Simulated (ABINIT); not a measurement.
## BaTiO3 (P4mm): a self-consistent loop beyond G0W0, cycle by cycle

How far does self-consistency move the gap of BaTiO3 (P4mm)?

Main program and level: ABINIT 10.8.3; PBE and many-body steps on it, plane waves.

## 1. Starting point

Symmetry: P4mm, No. 99, tetragonal system. The conventional cell has a = 3.990 Å, b = 3.990 Å, c = 4.023 Å, α = 90.00°, β = 90.00°, γ = 90.00°. Nearest to Ba lie 12 O at 2.80 to 2.87 Å. Ti has 6 O at 1.84 to 2.18 Å nearest. Nearest to O lie 2 Ti at 1.84 to 2.18 Å and 4 Ba at 2.82 Å. Nearest to O lie 2 Ti at 2.00 Å and 4 Ba at 2.80 to 2.87 Å. Farther neighbours and most contacts between anions are not listed.

The cell and positions come from the Crystallography Open Database and are kept as given unless a step says otherwise. Spin-orbit coupling is left out unless a step names it.

## 2. Empty states on the mesh, 4×4×4 mesh, 60 bands

This step: ABINIT 10.8.3; DFT, PBE, plane waves, norm-conserving pseudopotentials.

The sums over transitions need many empty states on a uniform mesh; this step solves for them.

run.abi reads:

```
acell 3*1.0 Angstrom
rprim 
  3.990480000000 0.000000000000 0.000000000000
  0.000000000000 3.990480000000 0.000000000000
  0.000000000000 0.000000000000 4.023030000000
ntypat 3
znucl 56 22 8
natom 5
typat 1 2 3 3 3
xred 
  0.000000000000 0.000000000000 0.000000000000
  0.500000000000 0.500000000000 0.522000000000
  0.500000000000 0.500000000000 0.979000000000
  0.500000000000 0.000000000000 0.488000000000
  0.000000000000 0.500000000000 0.488000000000
pp_dirpath "pseudos"
pseudos "Ba.upf, Ti.upf, O.upf"
ecut 38
ngkpt 4 4 4
nshiftk 1
shiftk 0 0 0
kptopt 1
chksymbreak 0
iscf -2
irdden 1
istwfk *1
nband 60
nbdbuf 4
tolwfr 1e-09
nstep 60
prtvol 0
indata_prefix "in"
outdata_prefix "out"
tmpdata_prefix "tmp"
```

Run with:

```
$ OMP_NUM_THREADS=1 mpirun -n 4 abinit run.abi > log
```

Numbers of over 12 decimals in the logs are rounded to 6 here.

The program printed:

```text
.Version 10.8.3 of ABINIT. v10.8.2 released Aug 2026.

 Symmetries : space group P4 m m (# 99); Bravais tP (primitive tetrag.)
[... echo of the input left out ...]
== DATASET  1 ==================================================================
-   mpi_nproc: 4, omp_nthreads: 1 (-1 if OMP is not activated)

--- !DatasetInfo
iteration_state: {dtset: 1, }
dimensions: {natom: 5, nkpt: 18, mband: 60, nsppol: 1, nspinor: 1, nspden: 1, mpw: 4868, }
cutoff_energies: {ecut:  38.0, pawecutdg:  -1.0, }
[...]
1.01710    1.01710    1.09072    1.09966    1.17495    1.18517    1.18517    1.30180
   1.30342    1.30342    1.38234    1.38771    1.40680    1.40680    1.41741    1.43188
   1.45816    1.45833    1.45833    1.56462
 prteigrs : prtvol=0 or 1, do not print more k-points.

== END DATASET(S) ==============================================================
================================================================================

 -outvars: echo values of variables after computation  --------
            nband          60
             nkpt          18
          spgroup          99
 [... the other variables as echoed above ...]

 Calculation completed.
```

It took 38 s on 4 MPI ranks of Arm Neoverse V1, shared host; peak memory 0.35 GiB.

Numbers from this step:

```yaml
gap: 1.851 eV
k_of_the_valence_top: 0.5, 0.5, 0.5
k_of_the_conduction_bottom: 0, 0, 0
least_direct_gap: 2.222 eV
k_points_computed: 18
lowest_point_of_the_top_converged_band_above_the_valence_top: 30.37 eV
```

On this mesh the gap is 1.851 eV.

The density comes from a self-consistent run that is not shown.

## 3. Screening, 4×4×4 mesh, 56 bands, screening to 87.1 eV

The RPA dielectric matrix is built and inverted for each q.

This step: RPA screening on PBE, plane waves, norm-conserving pseudopotentials.

run.abi, as its differences from that of step 2:

```diff
@@ -23,10 +23,11 @@
 chksymbreak 0
-iscf -2
-irdden 1
 istwfk *1
-nband 60
-nbdbuf 4
-tolwfr 1e-09
-nstep 60
-prtvol 0
+occopt 1
+irdwfk 1
+optdriver 3
+nband 56
+ecuteps 3.2
+inclvkb 2
+awtr 1
+symchi 1
 indata_prefix "in"
```

The program printed:

```text
.Version 10.8.3 of ABINIT. v10.8.2 released Aug 2026.

 Symmetries : space group P4 m m (# 99); Bravais tP (primitive tetrag.)
[... echo of the input left out ...]
== DATASET  1 ==================================================================
-   mpi_nproc: 4, omp_nthreads: 1 (-1 if OMP is not activated)

--- !DatasetInfo
iteration_state: {dtset: 1, }
dimensions: {natom: 5, nkpt: 18, mband: 56, nsppol: 1, nspinor: 1, nspden: 1, mpw: 4868, }
cutoff_energies: {ecut:  38.0, pawecutdg:  -1.0, }
electrons: {nelect:   4.00000000E+01, charge:   0.00000000E+00, occopt:   1.00000000E+00, tsmear:   1.00000000E-02, }

 SCREENING: Calculation of the susceptibility and dielectric matrices

 Based on a program developped by R.W. Godby, V. Olevano, G. Onida, and L. Reining.
 Incorporated in ABINIT by V. Olevano, G.-M. Rignanese, and M. Torrent.
.Using double precision arithmetic ; gwpc =  8

[... cell and pseudopotentials left out ...]
--------------------------------------------------------------------------------

 ==== K-mesh for the wavefunctions ====
 Number of points in the irreducible wedge :    18
[... list of points left out ...]
 Together with  8 symmetry operations and time-reversal symmetry
 yields    64 points in the full Brillouin Zone.

 ==== Q-mesh for the screening function ====
 Number of points in the irreducible wedge :    18
[... list of points left out ...]
 Together with  8 symmetry operations and time-reversal symmetry
 yields    64 points in the full Brillouin Zone.

 setmesh: FFT mesh size selected  =    27x   27x   27
          total number of points  =        19683

 vcoul_init : cutoff-mode = AUXILIARY_FUNCTION
 q-points for optical limit:   1
     1)      0.000010    0.000020    0.000030

- screening: taking advantage of time-reversal symmetry
- Maximum band index for partially occupied states nbvw = 20
- Remaining bands to be divided among processors   nbcw = 36
- Number of bands treated by each node ~9

 Number of electrons calculated from density =   40.0000; Expected =   40.0000
 average of density, n =  0.092525
 r_s =    1.3716
 omega_plasma =   29.3417 [eV]

 calculating chi0 at frequencies [eV] :
  1    0.000000E+00    0.000000E+00
  2    0.000000E+00    2.934172E+01

--------------------------------------------------------------------------------
  q-point number  1        q = ( 0.000000, 0.000000, 0.000000) [r.l.u.]
--------------------------------------------------------------------------------
[... chi0 elements left out ...]
 For q-point:  0.000010 0.000020 0.000030
  dielectric constant =   5.8517
  dielectric constant without local fields =   6.3757

  Average fulfillment of the sum rule on Im[epsilon] for q-point    1 :     38.30  [%]
[... wings left out ...]
  q-point number  2        q = ( 0.250000, 0.000000, 0.000000) [r.l.u.]
--------------------------------------------------------------------------------
[... chi0 elements left out ...]
  Average fulfillment of the sum rule on Im[epsilon] for q-point    2 :     58.28  [%]

 [... 16 further q-points ...]
```

It took 52 s on 4 MPI ranks; peak memory 1.1 GiB; 3.4 min of CPU time.

This step gave:

| Property | Result |
| --- | --- |
| ε∞ with local fields, on this mesh, along the program's q direction | 5.852 |
| the same without local fields | 6.376 |
| plasma frequency | 29.34 eV |
| plane waves in the screening matrix | 123 |

Local fields lower ε∞ by 8 %. On a Γ-centred mesh this coarse the value itself is usually too large, while a short band sum pulls it down.

## 4. G0W0

The self-energy is evaluated for the states that the input lists, and the levels follow from it, in one-shot runs by the linearised quasiparticle equation.

This step: G0W0 on PBE, plane waves, norm-conserving pseudopotentials.

run.abi, as its differences from that of step 3:

```diff
@@ -26,8 +26,17 @@
 irdwfk 1
-optdriver 3
+optdriver 4
 nband 56
+gwcalctyp 0
+ecutsigx 38
+symsigma 1
+nkptgw 2
+kptgw 
+  0.5000000000 0.5000000000 0.5000000000
+  0.0000000000 0.0000000000 0.0000000000
+bdgw 
+  18 23
+  19 23
 ecuteps 3.2
-inclvkb 2
-awtr 1
-symchi 1
+irdscr 1
+ppmodel 1
 indata_prefix "in"
```

The program printed:

```text
.Version 10.8.3 of ABINIT. v10.8.2 released Aug 2026.

 Symmetries : space group P4 m m (# 99); Bravais tP (primitive tetrag.)
[... echo of the input left out ...]
== DATASET  1 ==================================================================
-   mpi_nproc: 4, omp_nthreads: 1 (-1 if OMP is not activated)

--- !DatasetInfo
iteration_state: {dtset: 1, }
dimensions: {natom: 5, nkpt: 18, mband: 56, nsppol: 1, nspinor: 1, nspden: 1, mpw: 4868, }
cutoff_energies: {ecut:  38.0, pawecutdg:  -1.0, }
electrons: {nelect:   4.00000000E+01, charge:   0.00000000E+00, occopt:   1.00000000E+00, tsmear:   1.00000000E-02, }

 SIGMA: Calculation of the GW corrections

 Based on a program developped by R.W. Godby, V. Olevano, G. Onida, and L. Reining.
 Incorporated in ABINIT by V. Olevano, G.-M. Rignanese, and M. Torrent.
.Using double precision arithmetic ; gwpc =  8

[... cell and pseudopotentials left out ...]
--------------------------------------------------------------------------------

 ==== K-mesh for the wavefunctions ====
 Number of points in the irreducible wedge :    18
[... list of points left out ...]
 Together with  8 symmetry operations and time-reversal symmetry
 yields    64 points in the full Brillouin Zone.

 ==== Q-mesh for screening function ====
 Number of points in the irreducible wedge :    18
[... list of points left out ...]
 Together with  8 symmetry operations and time-reversal symmetry
 yields    64 points in the full Brillouin Zone.

 vcoul_init : cutoff-mode = AUXILIARY_FUNCTION
 q-points for optical limit:   1
     1)      0.000010    0.000020    0.000030
 setmesh: FFT mesh size selected  =    45x   45x   45
          total number of points  =        91125

 Number of electrons calculated from density =   40.0000; Expected =   40.0000
 average of density, n =  0.092525
 r_s =    1.3716
 omega_plasma =   29.3417 [eV]

 === KS Band Gaps ===
  >>>> For spin  1
   Minimum direct gap =   2.2217 [eV], located at k-point      :   0.0000  0.0000  0.0000
   Fundamental gap    =   1.8512 [eV], Top of valence bands at :   0.5000  0.5000  0.5000
                                       Bottom of conduction at :   0.0000  0.0000  0.0000
 SIGMA fundamental parameters:
 PLASMON POLE MODEL  1
 number of plane-waves for SigmaX                 4865
 number of plane-waves for SigmaC and W            123
 number of plane-waves for wavefunctions          4865
 number of bands                                    56
 number of independent spin polarizations            1
 number of spinorial components                      1
 number of k-points in IBZ                          18
 number of q-points in IBZ                          18
 number of symmetry operations                       8
 number of k-points in BZ                           64
 number of q-points in BZ                           64
 number of frequencies for dSigma/dE                 9
 frequency step for dSigma/dE [eV]                0.25
 number of omega for Sigma on real axis              0
 max omega for Sigma on real axis  [eV]           0.00
 zcut for avoiding poles [eV]                     0.10

 EPSILON^-1 parameters (SCR file):
 dimension of the eps^-1 matrix on file            123
 dimension of the eps^-1 matrix used               123
 number of plane-waves for wavefunctions          4865
 number of bands                                    56
 number of q-points in IBZ                          18
 number of frequencies                               2
 number of real frequencies                          1
 number of imag frequencies                          1

 matrix elements of self-energy operator (all in [eV])

 Perturbative Calculation

--- !SelfEnergy_ee
iteration_state: {dtset: 1, }
kpoint     : [   0.500,    0.500,    0.500, ]
spin       : 1
KS_gap     :    4.248
QP_gap     :    6.110
Delta_QP_KS:    1.863
data: !SigmaeeData |
     Band     E0 <VxcDFT>   SigX SigC(E0)      Z dSigC/dE  Sig(E)    E-E0       E
       18   6.542 -19.963 -24.993   5.398   0.764  -0.310 -19.682   0.281   6.823
       19   6.542 -19.963 -24.993   5.398   0.764  -0.310 -19.682   0.281   6.823
       20   6.718 -20.008 -25.051   5.449   0.762  -0.312 -19.698   0.309   7.027
       21  10.965 -21.853 -13.090  -5.813   0.736  -0.358 -19.681   2.172  13.137
       22  10.977 -21.854 -13.211  -5.649   0.740  -0.351 -19.637   2.217  13.194
       23  10.977 -21.854 -13.211  -5.649   0.740  -0.351 -19.637   2.217  13.194

--- !SelfEnergy_ee
iteration_state: {dtset: 1, }
kpoint     : [   0.000,    0.000,    0.000, ]
spin       : 1
KS_gap     :    2.222
QP_gap     :    3.791
Delta_QP_KS:    1.569
data: !SigmaeeData |
     Band     E0 <VxcDFT>   SigX SigC(E0)      Z dSigC/dE  Sig(E)    E-E0       E
       19   6.347 -20.006 -24.534   4.947   0.768  -0.301 -19.684   0.322   6.669
       20   6.347 -20.006 -24.534   4.947   0.768  -0.301 -19.684   0.322   6.669
       21   8.569 -18.775 -11.365  -4.982   0.779  -0.284 -16.884   1.891  10.460
       22   8.936 -19.060 -12.059  -4.540   0.778  -0.286 -17.146   1.914  10.851
       23   8.936 -19.060 -12.059  -4.540   0.778  -0.286 -17.146   1.914  10.851

== END DATASET(S) ==============================================================
================================================================================

 -outvars: echo values of variables after computation  --------
           etotal      0.0000000000E+00
            nband          56
             nkpt          18
          spgroup          99
 [... the other variables as echoed above ...]

 Calculation completed.
```

It took 7.6 s on 4 MPI ranks; peak memory 0.92 GiB.

This step gave:

```
G0W0 gap on the points computed              : 3.433 eV
starting gap on the mesh                     : 1.851 eV
k of the valence top                         : 0.5, 0.5, 0.5
k of the conduction bottom                   : 0, 0, 0
Z at the valence top                         : 0.762
Z at the conduction bottom                   : 0.779
least direct G0W0 gap on the computed points : 3.791 eV
```

The gap on the mesh goes from 1.85 eV to 3.43 eV, a correction of +1.58 eV.

## 5. QSGW, cycle 1

This step: QSGW on PBE, plane waves, norm-conserving pseudopotentials.

run.abi, as its differences from that of step 4:

```diff
@@ -28,12 +28,44 @@
 nband 56
-gwcalctyp 0
+gwcalctyp 28
 ecutsigx 38
-symsigma 1
-nkptgw 2
+symsigma 0
+nkptgw 18
 kptgw 
+  0.0000000000 0.0000000000 0.0000000000
+  0.2500000000 0.0000000000 0.0000000000
+  0.5000000000 0.0000000000 0.0000000000
+  0.2500000000 0.2500000000 0.0000000000
+  0.5000000000 0.2500000000 0.0000000000
+  0.5000000000 0.5000000000 0.0000000000
+  0.0000000000 0.0000000000 0.2500000000
+  0.2500000000 0.0000000000 0.2500000000
+  0.5000000000 0.0000000000 0.2500000000
+  0.2500000000 0.2500000000 0.2500000000
+  0.5000000000 0.2500000000 0.2500000000
+  0.5000000000 0.5000000000 0.2500000000
+  0.0000000000 0.0000000000 0.5000000000
+  0.2500000000 0.0000000000 0.5000000000
+  0.5000000000 0.0000000000 0.5000000000
+  0.2500000000 0.2500000000 0.5000000000
+  0.5000000000 0.2500000000 0.5000000000
   0.5000000000 0.5000000000 0.5000000000
-  0.0000000000 0.0000000000 0.0000000000
 bdgw 
-  18 23
-  19 23
+  12 26
+  12 26
+  12 26
+  12 26
+  12 26
+  12 26
+  12 26
+  12 26
+  12 26
+  12 26
+  12 26
+  12 26
+  12 26
+  12 26
+  12 26
+  12 26
+  12 26
+  12 26
 ecuteps 3.2
@@ -41,2 +73,3 @@
 ppmodel 1
+rhoqpmix 0.3
 indata_prefix "in"
```

The program printed:

```text
.Version 10.8.3 of ABINIT. v10.8.2 released Aug 2026.

 Symmetries : space group P4 m m (# 99); Bravais tP (primitive tetrag.)
[... echo of the input left out ...]
== DATASET  1 ==================================================================
-   mpi_nproc: 4, omp_nthreads: 1 (-1 if OMP is not activated)

--- !DatasetInfo
iteration_state: {dtset: 1, }
dimensions: {natom: 5, nkpt: 18, mband: 56, nsppol: 1, nspinor: 1, nspden: 1, mpw: 4868, }
cutoff_energies: {ecut:  38.0, pawecutdg:  -1.0, }
electrons: {nelect:   4.00000000E+01, charge:   0.00000000E+00, occopt:   1.00000000E+00, tsmear:   1.00000000E-02, }

 SIGMA: Calculation of the GW corrections

 Based on a program developped by R.W. Godby, V. Olevano, G. Onida, and L. Reining.
 Incorporated in ABINIT by V. Olevano, G.-M. Rignanese, and M. Torrent.
.Using double precision arithmetic ; gwpc =  8

[... cell and pseudopotentials left out ...]
--------------------------------------------------------------------------------

 ==== K-mesh for the wavefunctions ====
 Number of points in the irreducible wedge :    18
[... list of points left out ...]
 Together with  8 symmetry operations and time-reversal symmetry
 yields    64 points in the full Brillouin Zone.

 ==== Q-mesh for screening function ====
 Number of points in the irreducible wedge :    18
[... list of points left out ...]
 Together with  8 symmetry operations and time-reversal symmetry
 yields    64 points in the full Brillouin Zone.

 vcoul_init : cutoff-mode = AUXILIARY_FUNCTION
 q-points for optical limit:   1
     1)      0.000010    0.000020    0.000030
 setmesh: FFT mesh size selected  =    45x   45x   45
          total number of points  =        91125

 Number of electrons calculated from density =   40.0000; Expected =   40.0000
[...]
spin       : 1
KS_gap     :    4.106
QP_gap     :    6.626
Delta_QP_KS:    2.519
data: !SigmaeeData |
     Band     E_DFT   <VxcDFT>   E(N-1)  <Hhartree>   SigX  SigC[E(N-1)]    Z     dSigC/dE  Sig[E(N)]  DeltaE  E(N)_pert E(N)_diago
[...]
--- !SelfEnergy_ee
iteration_state: {dtset: 1, }
kpoint     : [   0.500,    0.500,    0.500, ]
spin       : 1
KS_gap     :    4.248
QP_gap     :    6.792
Delta_QP_KS:    2.544
data: !SigmaeeData |
     Band     E_DFT   <VxcDFT>   E(N-1)  <Hhartree>   SigX  SigC[E(N-1)]    Z     dSigC/dE  Sig[E(N)]  DeltaE  E(N)_pert E(N)_diago
[...]
25    13.450   -11.758    13.450    25.208    -6.669    -3.639     1.000     0.000   -10.308     1.451    14.901    14.909
       26    13.450   -11.758    13.450    25.208    -6.669    -3.639     1.000     0.000   -10.308     1.451    14.900    14.909

 New Fermi energy :        3.329505E-01 Ha ,    9.060045E+00 eV

 === QP Band Gaps ===
  >>>> For spin  1
   Minimum direct gap =   4.2305 [eV], located at k-point      :   0.0000  0.0000  0.0000
   Fundamental gap    =   3.8726 [eV], Top of valence bands at :   0.5000  0.5000  0.5000
                                       Bottom of conduction at :   0.0000  0.0000  0.0000

 writing QP data on file : out_QPS

 Convergence of QP corrections
 >>>>> For spin  1 <<<<<
.  kptgw no:  1; Maximum DeltaE = (  -0.058   0.001) for band index: 13
.  kptgw no:  2; Maximum DeltaE = (  -0.120   0.002) for band index: 13
.  kptgw no:  3; Maximum DeltaE = (  -0.206   0.005) for band index: 13
[...]
.  kptgw no: 17; Maximum DeltaE = (  -0.239  -0.003) for band index: 12
.  kptgw no: 18; Maximum DeltaE = (   2.486  -0.010) for band index: 11

== END DATASET(S) ==============================================================
================================================================================

 -outvars: echo values of variables after computation  --------
           etotal      0.0000000000E+00
            nband          56
             nkpt          18
          spgroup          99
 [... the other variables as echoed above ...]

 Calculation completed.
```

Run time: 3.9 min. Hardware: 4 MPI ranks; peak memory 2.4 GiB.

This step gave:

| Property | Result |
| --- | --- |
| quasiparticle gap on the mesh | 3.872 eV |
| gap of the density functional on the mesh | 1.851 eV |
| k of the valence top | 0.5, 0.5, 0.5 |
| k of the conduction bottom | 0, 0, 0 |
| Z at the valence top | 1 |
| Z at the conduction bottom | 1 |
| least direct quasiparticle gap on the computed points | 4.23 eV |

Against G0W0 in ABINIT (4×4×4 mesh, 56 bands, screening to 87.1 eV, Godby-Needs plasmon pole), the gap moves by +0.439 eV.

[end of part 1 of 5]

[Paths, hosts, dates, memory and timing lines, banners, echoed tables and standing remarks are left out of the program output.]

[Logs are printed without paths, hosts, clocks, repeated set-up lines and the standing remarks that a program may print on its own settings, such as how far it seeks lower states.]

[Runs of the session that timed out or met a known fault of the program may be left out.]

[Hosts, paths, dates, database ids (printed as entryN), source tags and the programs' standing remarks are cut or masked in the printed files.]

[G0W0 gaps are taken among the corrected bands and points alone; a level outside them can change the order at an edge.]

[Where the unnamed code stands beside ABINIT at settings called matched, ABINIT's density can come from a denser mesh and the files from another edition; pairs whose starting gaps differed by over 0.03 eV were left out, so agreement reads better than it is.]
